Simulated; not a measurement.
# Simulated XPS, UPS and emission spectra of PbBi2Te2S2, part 3 of 3

What would valence photoemission of PbBi2Te2S2 look like, and what sets its shape? Spin–orbit coupling is left out of the bands throughout.

unnamed code; DFT, PBE, plane-wave PAW, default files, scalar-relativistic (the session's first sound run).

So far, gap on the k-mesh (eV): step 2 (self-consistent run, DOS and bands, PBE) 0.318; step 3 (with LDA) 0.216; step 4 (with PBEsol) 0.242.

## 5. Another set of PAW files

This step: DFT, PBE, plane-wave PAW, JTH files, scalar-relativistic (unnamed code).

Other PAW files test how much hangs on the potentials.

The input, input.yaml:

```yaml
crystal:
  lattice:
    - [2.136105, 1.2332807968, 26.9100333333]
    - [-2.136105, 1.2332807968, 26.9100333333]
    - [0.0, -2.4665615935, 26.9100333333]
  atoms:
    - { symbol: Bi, position: [0.85483, 0.85483, 0.85483] }
    - { symbol: Bi, position: [0.14517, 0.14517, 0.14517] }
    - { symbol: Bi, position: [0.06385, 0.06385, 0.06385] }
    - { symbol: Bi, position: [0.93615, 0.93615, 0.93615] }
    - { symbol: Pb, position: [0.35449, 0.35449, 0.35449] }
    - { symbol: Pb, position: [0.64551, 0.64551, 0.64551] }
    - { symbol: Te, position: [0.21025, 0.21025, 0.21025] }
    - { symbol: Te, position: [0.78975, 0.78975, 0.78975] }
    - { symbol: Te, position: [0.41926, 0.41926, 0.41926] }
    - { symbol: Te, position: [0.58074, 0.58074, 0.58074] }
    - { symbol: S, position: [0.5, 0.5, 0.5] }
    - { symbol: S, position: [0.0, 0.0, 0.0] }
    - { symbol: S, position: [0.7088, 0.7088, 0.7088] }
    - { symbol: S, position: [0.2912, 0.2912, 0.2912] }
kpoints:
  mp_grid: { grid: [6, 6, 6] }
  band_path:
    path:
      - [[0.0, 0.0, 0.0], [0.5, 0.5, 0.5], [0.831933, 0.168067, 0.5]]
      - [[0.5, -0.168067, 0.168067], [0.5, 0.0, 0.0], [0.0, 0.0, 0.0], [0.334033, -0.334033, 0.0]]
      - [[0.665967, 0.0, 0.334033], [0.5, 0.0, 0.5], [0.0, 0.0, 0.0]]
    npoints: 8
scf:
  occupations: { method: fermi_dirac, width: 0.02 }
  n_extra_bands: 32
hamiltonian:
  xc: pbe
  pseudopotentials: { kind: paw, source: jth }
output:
  forces: true
  stress: true
  dos:
    projected: true
    de: 0.05
    e_range: [-28, 12]
    nscf_kmesh: { grid: [10, 10, 10] }
  fatbands: true
```

Run with:

```bash
$ dft run input.yaml --threads 4 --pin off --max-ram 8192MiB --backend cpu --events-out ev --progress --plain --runs-dir out
```

Numbers of over 12 decimals in the logs are rounded to 6 here.

Log:

```text
Warning: <dir> the checks of this Bi dataset prove no rule for summing its radial tables, as where they were carried onto another mesh than they were made on, and Gregory's rule is taken, under which a leading mesh point left out moves its sums only by what lay on the interval it spanned. That does not make them correct, and they differ from Quantum ESPRESSO's on this file; a re-export a fraction of a mesh step off can move them. hamiltonian.pseudopotentials.radial_quadrature: simpson_from_first_knot sums it by `pw.x`'s rule; on a PAW file no value gives `pw.x`'s numbers. What more to know: hamiltonian.pseudopotentials.radial_quadrature, in the input reference
Warning: <dir> the checks of this Pb dataset prove no rule for summing its radial tables, as where they were carried onto another mesh than they were made on, and Gregory's rule is taken, under which a leading mesh point left out moves its sums only by what lay on the interval it spanned. That does not make them correct, and they differ from Quantum ESPRESSO's on this file; a re-export a fraction of a mesh step off can move them. hamiltonian.pseudopotentials.radial_quadrature: simpson_from_first_knot sums it by `pw.x`'s rule; on a PAW file no value gives `pw.x`'s numbers. What more to know: hamiltonian.pseudopotentials.radial_quadrature, in the input reference
Warning: <dir> the checks of this Te dataset prove no rule for summing its radial tables, as where they were carried onto another mesh than they were made on, and Gregory's rule is taken, under which a leading mesh point left out moves its sums only by what lay on the interval it spanned. That does not make them correct, and they differ from Quantum ESPRESSO's on this file; a re-export a fraction of a mesh step off can move them. hamiltonian.pseudopotentials.radial_quadrature: simpson_from_first_knot sums it by `pw.x`'s rule; on a PAW file no value gives `pw.x`'s numbers. What more to know: hamiltonian.pseudopotentials.radial_quadrature, in the input reference
Warning: <dir> the checks of this S dataset prove no rule for summing its radial tables, as where they were carried onto another mesh than they were made on, and Gregory's rule is taken, under which a leading mesh point left out moves its sums only by what lay on the interval it spanned. That does not make them correct, and they differ from Quantum ESPRESSO's on this file; a re-export a fraction of a mesh step off can move them. hamiltonian.pseudopotentials.radial_quadrature: simpson_from_first_knot sums it by `pw.x`'s rule; on a PAW file no value gives `pw.x`'s numbers. What more to know: hamiltonian.pseudopotentials.radial_quadrature, in the input reference
[...]
parameter beta = 0.066725
  exchange = pbe_x(kappa = kappa, mu = beta*pi^2/3)
  correlation = pbe_c(beta = beta)
Crystal: 14 atoms, lattice volume = 425.354 Å³
Basis set: ecut = 1800 eV, 73819 PW (Γ), FFT grids on a1−a3, a2−a3, a3, exchange–correlation on 120×120×750 points (8 copies of the dense FFT grid, shifted against one another)
Bands: 100, of which v1, the nominal top of the filled ones, is band 68 counted from 1 (67 counted from 0)
Symmetry: 12 space group operations
Space group: R-3m (ITA 166), of the structure as read, at distance tolerance 7.5e-5 Å
k-points: 32 of 216
Non-local potential: Bi, projectors of the file, l = 0: 2, l = 1: 2, l = 2: 2
Non-local potential: Pb, projectors of the file, l = 0: 2, l = 1: 2, l = 2: 2
Non-local potential: Te, projectors of the file, l = 0: 2, l = 1: 2
Non-local potential: S, projectors of the file, l = 0: 2, l = 1: 2
PAW form: soft (Blöchl's): semilocal exchange-correlation on the pseudo side does not see the compensation charge
PAW one-centre angular grid: Bi, 590 points (default); XC on 64 Gauss nodes
PAW one-centre angular grid: Pb, 590 points (default); XC on 64 Gauss nodes
PAW one-centre angular grid: Te, 110 points (default); XC on 64 Gauss nodes
PAW one-centre angular grid: S, 110 points (default); XC on 64 Gauss nodes
Initial density: superposition of atomic densities (chi_scale 0.1, normalization cell, long waves of neutral atoms (reshape's long-wave potential 6.40 eV rms, cloud 2.94 Å wide))
Initial wavefunctions: pseudopotential atomic-orbital guess
Functional: x = pbe(κ = 0.804, μ = 0.219515), c = pbe(β = 0.066725)
SCF iter   1: F=—  HF=-96363.920942 eV  |F-HF|=—  |Δ(HF+E_count)|=         —  Δρ=3.03e-2  dr2=1.87e1  ethr=3.10e-3  ⟨swp⟩=8.8  Hψ=18929  notcnv=0  defer=557
preconditioner: auto → Resta (q_TF=auto, 2.256 Å⁻¹)  ε∞=3.2  [insulator: Δε(μ)=0.093 eV  Ē_g=12.026 eV  σ=0.020 eV  W_gap=0.72  n_scr=96 (ndim 8)  ℏωp=17.6 eV  f_vac=0.002  D(μ)=0.39/eV (n_scr^D=2)  ε∞_Penn≈3.2]
SCF iter   2: F=—  HF=-96362.318245 eV  |F-HF|=—  |Δ(HF+E_count)|=    1.60e0  Δρ=1.60e-2  dr2=1.14e0  ethr=3.10e-3  ⟨swp⟩=3.4  Hψ=4294  notcnv=0  defer=774
SCF iter   3: F=—  HF=-96362.200836 eV  |F-HF|=—  |Δ(HF+E_count)|=   1.17e-1  Δρ=8.57e-3  dr2=2.91e-1  ethr=8.38e-4  ⟨swp⟩=2.8  Hψ=4540  notcnv=0  defer=821
SCF iter   4: F=—  HF=-96362.175968 eV  |F-HF|=—  |Δ(HF+E_count)|=   2.49e-2  Δρ=1.35e-3  dr2=5.63e-2  ethr=2.14e-4  ⟨swp⟩=3.7  Hψ=4073  notcnv=0  defer=822
SCF iter   5: F=—  HF=-96362.172695 eV  |F-HF|=—  |Δ(HF+E_count)|=   3.27e-3  Δρ=6.75e-4  dr2=2.18e-3  ethr=4.14e-5  ⟨swp⟩=3.3  Hψ=4815  notcnv=0  defer=805
SCF iter   6: F=—  HF=-96362.173643 eV  |F-HF|=—  |Δ(HF+E_count)|=   9.47e-4  Δρ=1.73e-4  dr2=3.20e-4  ethr=1.60e-6  ⟨swp⟩=3.2  Hψ=4544  notcnv=0  defer=805
SCF iter   7: F=—  HF=-96362.173727 eV  |F-HF|=—  |Δ(HF+E_count)|=   8.43e-5  Δρ=5.26e-5  dr2=2.75e-5  ethr=2.35e-7  ⟨swp⟩=2.4  Hψ=3938  notcnv=0  defer=805
SCF iter   8: F=—  HF=-96362.173755 eV  |F-HF|=—  |Δ(HF+E_count)|=   2.86e-5  Δρ=1.77e-5  dr2=6.88e-6  ethr=2.02e-8  ⟨swp⟩=3.1  Hψ=5071  notcnv=0  defer=805
SCF iter   9: F=—  HF=-96362.173758 eV  |F-HF|=—  |Δ(HF+E_count)|=   2.22e-6  Δρ=5.57e-6  dr2=2.40e-7  ethr=5.06e-9  ⟨swp⟩=2.5  Hψ=4396  notcnv=0  defer=805
SCF iter  10: F=-96362.173758 eV  HF=-96362.173758 eV  |F-HF|=3.48e-9  |Δ(HF+E_count)|=   3.49e-7  Δρ=1.32e-6  dr2=1.82e-8  ethr=7.35e-11  ⟨swp⟩=27.8  Hψ=34737  notcnv=0
SCF 1 converged in 10 iterations: F = -96362.173758 eV  dr2 = 1.82e-8
[...]
NSCF: frozen V_eff on 59 k-points
NSCF: frozen V_eff on 116 k-points
```

Wall time 17 min (4 threads of Arm Neoverse V2, shared host); peak memory 7.2 GiB.

The run was cut off at the time limit after its SCF cycle had converged; no result of it is taken.

## 6. Other settings

This step: DFT, PBE, plane-wave PAW, default files, scalar-relativistic; changed: accuracy = "medium", scf.mixing.algorithm = "anderson", scf.mixing.beta = 0.1, hamiltonian.pseudopotentials = {"kind": "paw", "source": "dft"} (unnamed code).

Some settings are changed to see whether the read-outs move.

Edit input.yaml of step 5 so:

```diff
@@ -22,8 +22,2 @@
   mp_grid: { grid: [6, 6, 6] }
-  band_path:
-    path:
-      - [[0.0, 0.0, 0.0], [0.5, 0.5, 0.5], [0.831933, 0.168067, 0.5]]
-      - [[0.5, -0.168067, 0.168067], [0.5, 0.0, 0.0], [0.0, 0.0, 0.0], [0.334033, -0.334033, 0.0]]
-      - [[0.665967, 0.0, 0.334033], [0.5, 0.0, 0.5], [0.0, 0.0, 0.0]]
-    npoints: 8
 scf:
@@ -31,5 +25,6 @@
   n_extra_bands: 32
+  mixing: { algorithm: anderson, beta: 0.1 }
 hamiltonian:
   xc: pbe
-  pseudopotentials: { kind: paw, source: jth }
+  pseudopotentials: { kind: paw, source: dft }
 output:
@@ -42,2 +37,2 @@
     nscf_kmesh: { grid: [10, 10, 10] }
-  fatbands: true
+accuracy: medium
```

Log:

```text
[...]
Crystal: 14 atoms, lattice volume = 425.354 Å³
Basis set: ecut = 640 eV, 15657 PW (Γ), FFT grids on a1−a3, a2−a3, a3, exchange–correlation on 80×80×500 points (8 copies of the dense FFT grid, shifted against one another)
Bands: 144, of which v1, the nominal top of the filled ones, is band 112 counted from 1 (111 counted from 0)
Symmetry: 12 space group operations
[...]
k-points: 32 of 216
[...]
SCF iter   1: F=—  HF=-126424.569522 eV  |F-HF|=—  |Δ(HF+E_count)|=         —  Δρ=2.63e-2  dr2=9.50e0  ethr=3.10e-3  ⟨swp⟩=7.6  Hψ=19694  notcnv=0  defer=242
[...]
SCF iter  19: F=-126422.741773 eV  HF=-126422.741773 eV  |F-HF|=2.74e-8  |Δ(HF+E_count)|=   1.05e-8  Δρ=4.92e-6  dr2=8.80e-8  ethr=4.46e-11  ⟨swp⟩=17.3  Hψ=30514  notcnv=0
SCF 1 converged in 19 iterations: F = -126422.741773 eV  dr2 = 8.80e-8
[...]
SCF converged after 19 iterations
Stability not checked: this state was not tested for a lower state beside it, because the mixer in use, unlike msr1, does not test its closes by its own steps (another_mixer; see scf.mixing.algorithm and scf.lower_state_search)
Free energy (F): -126422.741773 eV
[...]
Internal energy: -126422.741771 eV  (E = F + TS)
E sigma→0 (E₀):  -126422.741772 eV
Entropy (-TS):   -0.000001 eV (-0.000 meV/atom)
Fermi energy:    9.549601 eV
[...]
--- Forces (eV/Å), atoms counted from 1 ---
  atom   1  Bi     0.00000000    -0.00000000    -0.06156388
  atom   2  Bi     0.00000000     0.00000000     0.06156388
  atom   3  Bi     0.00000000    -0.00000000    -0.03441632
  atom   4  Bi     0.00000000     0.00000000     0.03441632
  atom   5  Pb     0.00000000     0.00000000     0.01700090
  atom   6  Pb     0.00000000    -0.00000000    -0.01700090
  atom   7  Te     0.00000000     0.00000000     0.05450584
  atom   8  Te     0.00000000    -0.00000000    -0.05450584
  atom   9  Te     0.00000000     0.00000000     0.01936599
  atom  10  Te     0.00000000    -0.00000000    -0.01936599
  atom  11  S      0.00000000    -0.00000000    -0.00000000
  atom  12  S      0.00000000     0.00000000    -0.00000000
  atom  13  S      0.00000000    -0.00000000    -0.01054575
  atom  14  S      0.00000000     0.00000000     0.01054575
  max |Σ_I F_I| component: 1.73e-17 eV/Å
--- Stress (GPa, compression-positive) ---
        0.881828       0.000000       0.000000
        0.000000       0.881828       0.000000
        0.000000       0.000000       1.111965
  P = ⅓ Tr σ = 0.9585 GPa (9.585 kbar)
--- Band table (eV; the first three rows and the last of 32) ---
  k-point 0: bands = [... 108 lower, 8.6066, 8.6591, 8.8998, 9.3891, 9.7094, 10.2112, 10.4971, 10.6468, ... 28 higher]
  k-point 1: bands = [... 108 lower, 8.5132, 8.6117, 8.8274, 9.0344, 10.4189, 10.6198, 10.8671, 11.0267, ... 28 higher]
  k-point 2: bands = [... 108 lower, 8.2760, 8.3423, 8.5193, 9.0278, 10.2744, 10.8185, 11.1807, 11.2775, ... 28 higher]
  k-point 31: bands = [... 108 lower, 8.6032, 8.6032, 9.0723, 9.1990, 9.9579, 9.9835, 10.5642, 10.6594, ... 28 higher]
```

The job ended after 5.5 min (4 threads; peak memory 6.6 GiB; 22 min of CPU time).

This step gave:

* free energy: -126422.7418 eV
* Fermi energy: 9.550 eV
* pressure: 0.9585 GPa
* gap on the k-mesh: 0.3203 eV
* share of occupied states in no projected shell: 0.0032 of the occupied states in the window

Maxima picked by a test of local sharpness, so broad peaks and shoulders can be missing; peaks within 0.45 eV of a curve's cut are left out. Valence peaks, by row:

```csv
photon energy (eV),binding energy (eV),height (% of the maximum within 13 eV),main shell,its share (%)
21.2,9.739,9.791,Bi 6s,43.88
21.2,7.889,9.082,S 3p,47.63
21.2,3.189,98.01,S 3p,34.11
21.2,2.539,96.64,Te 5p,36.02
21.2,1.239,100,Te 5p,53.8
40.8,23.04,4149,Bi 5d,99.97
40.8,16.74,3571,Pb 5d,99.94
40.8,12.19,82.99,S 3s,74.93
40.8,9.789,18.85,Te 5s,48.94
40.8,7.789,8.556,S 3s,53.07
40.8,3.239,100,Bi 6p,43.48
40.8,1.339,88.88,Te 5p,53.1
1487,23.04,3090,Bi 5d,99.97
1487,16.74,1381,Pb 5d,99.86
1487,12.19,98.07,S 3s,71.98
1487,11.34,100,Te 5s,40.85
1487,9.789,64.28,Te 5s,60.5
1487,7.889,31.6,Pb 6s,69.45
1487,2.439,74.89,Te 5p,50.07
1487,1.139,88.06,Te 5p,65.08
5950,23.04,2020,Bi 5d,99.96
5950,16.74,872.5,Pb 5d,99.88
5950,12.14,68.7,S 3s,51.74
5950,11.29,100,Te 5s,44.82
5950,9.789,73.7,Te 5s,57.05
5950,7.889,37.44,Pb 6s,83.8
5950,3.189,56.42,Bi 6p,39.54
5950,1.139,61.1,Te 5p,62.99
8048,23.04,1547,Bi 5d,99.96
8048,16.74,663.5,Pb 5d,99.86
8048,12.14,63.2,S 3s,46.66
8048,11.29,100,Te 5s,45.17
8048,9.789,75.46,Te 5s,56.15
8048,7.889,39.26,Pb 6s,85.7
8048,3.239,51.81,Bi 6p,43.22
8048,1.139,54.22,Te 5p,58.96
```

Spectra as before, but with a recipe of its own (widths, and in some runs the light), which changes peak heights and what is resolved: Gaussian 0.6 eV, Lorentzian 0.05 eV plus 0 times the binding energy, linear light, analyser at 0°, Fermi edge at 300 K; some photon energies differ too.

The two runs compared:

```csv
quantity,this run,base run,difference
gap on the k-mesh (eV),0.32029,0.31816,0.00212
```

The gap on the k-mesh moves by 0.00 eV at most against the base run, so this change doesn't matter for them.

## 7. Outcome

| Property | Result |
| --- | --- |
| least gap on the mesh and the path | 0.32 eV |
| strongest listed peak within 13 eV of the zero, at 1486.7 eV | 1.0 eV binding, mostly Te 5p |
| strongest listed peak within 13 eV of the zero, at 21.2 eV | 1.0 eV binding, mostly Te 5p |
| PBE (2.8 min on 4 threads) | gap 0.32 eV, highest Al Kα peak within 13 eV at 1.0 eV (Te 5p) |
| LDA (2.9 min on 4 threads) | gap 0.22 eV, highest Al Kα peak within 13 eV at 11.6 eV (S 3s) |
| PBEsol (2.9 min on 4 threads) | gap 0.24 eV, highest Al Kα peak within 13 eV at 11.2 eV (Te 5s) |
| other settings (5.5 min on 4 threads) | gap 0.32 eV, highest Al Kα peak within 13 eV at 11.3 eV (Te 5s) |

PbBi2Te2S2 is an insulator or semiconductor at the base level (gap 0.32 eV), and its valence spectrum changes with photon energy as the shells' cross sections do. At 21.2 eV the valence spectrum has its highest listed peaks within 10.4 eV at 1.0 eV (Te 5p), 1.4 eV (Te 5p), 2.2 eV (mixed, Te 5p leading), 2.6 eV (mixed, Te 5p leading) and 3.2 eV (mixed, S 3p leading). At 1486.7 eV the valence spectrum has its highest listed peaks within 13 eV at 1.0 eV (Te 5p), 2.2 eV (Te 5p), 2.6 eV (mixed, Te 5p leading), 11.3 eV (mixed, Te 5s leading) and 12.1 eV (S 3s), and the deeper Bi 5d line at 23.0 eV is higher still (without the spin–orbit splitting that a measurement shows). The shell named is the one with most of the intensity, cross sections included, not always the one with most states there. With LDA, the gap on the path moves from 0.32 to 0.22 eV. With PBEsol, the gap on the path moves from 0.32 to 0.24 eV. At 21.2 eV the area is led by Te 5p (38 %), at 5950 eV by Bi 5d (54 %), a shell that the model's window at 21.2 eV leaves out. These are Kohn–Sham levels; self-energy shifts and satellites are missing. Semilocal functionals underbind filled localised shells, so the Bi 5d and Pb 5d peak should lie deeper in a measurement, and spin–orbit coupling splits d and f lines of heavy atoms. Each run has its own recipe for the spectra (widths, photon energies, in some runs the light), so peak heights and places can differ between runs for that reason too. Semilocal Kohn–Sham gaps are too small as a rule. Spin–orbit coupling is left out, which matters for the heavy atoms here.

[Logs are printed without paths, hosts, clocks, repeated set-up lines and the standing remarks that a program may print on its own settings, such as how far it seeks lower states.]

[Hosts, paths, dates, database ids (printed as entryN), source tags and the programs' standing remarks are cut or masked in the printed files.]

[Maps of the electrostatic potential energy from the unnamed code leave out the sawtooth potential of an applied field or a dipole correction, so their vacuum need not be flat; work functions include it.]

[Peak lists hold at most the 14 tallest peaks of each spectrum; further lines can be left out.]
